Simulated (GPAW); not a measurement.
Two runs on Ba2NF (R-3m).

```xyz
4
Lattice="2.0108 1.1609 6.6751 -2.0108 1.1609 6.6751 0.0000 -2.3219 6.6751" Properties=species:S:1:pos:R:3 pbc="T T T"
Ba    0.0000    0.0000   15.1720
Ba    0.0000    0.0000    4.8533
N     0.0000    0.0000   10.0127
F     0.0000    0.0000    0.0000
```

The cell and positions are those that the Materials Project relaxed with its own functionals (PBE, PBE+U or r2SCAN), kept fixed. Spin-orbit coupling is left out unless a run names it.

The first (GPAW, G0W0 on LDA, PAW, 4×4×4 mesh, 98 bands, screening to 60 eV, Godby-Needs plasmon pole) moved the gap on the mesh from 0.91 eV to 1.62 eV.

What gap does the second give (GPAW, one-shot HSE06 on LDA, PAW, 4×4×4 mesh, static)?

2.19 eV, that is +0.57 eV from the first. A hybrid holds a fixed share of exchange, and no screening is computed.

Wall times in the study that this comes from, which may hold more runs than are used here (GPAW, Ba2NF, 4 atoms, cutoff 600 eV), all on 4 MPI ranks of Arm Neoverse V1, shared host:

| run | level | k-mesh | bands | screening cutoff | frequencies | wall time |
| --- | --- | --- | --- | --- | --- | --- |
| SCF | LDA | 8×8×8 | – | – | – | 61 s |
| states at fixed density | LDA | 4×4×4 | 222 | – | – | 3.5 min |
| G0W0 | LDA | 4×4×4 | 98 | 60 eV | plasmon pole | 4.7 min |
| hybrid levels | HSE06 on LDA | 4×4×4 | – | – | – | 9.6 s |

Each time is that of one step. Some steps read the files of earlier runs, which need not all be listed here.

[Paths, hosts, dates, memory and timing lines, banners, echoed tables and standing remarks are left out of the program output.]

[Logs are printed without paths, hosts, clocks, repeated set-up lines and the standing remarks that a program may print on its own settings, such as how far it seeks lower states.]

[Runs of the session that timed out or met a known fault of the program may be left out.]

[Hosts, paths, dates, database ids (printed as entryN), source tags and the programs' standing remarks are cut or masked in the printed files.]
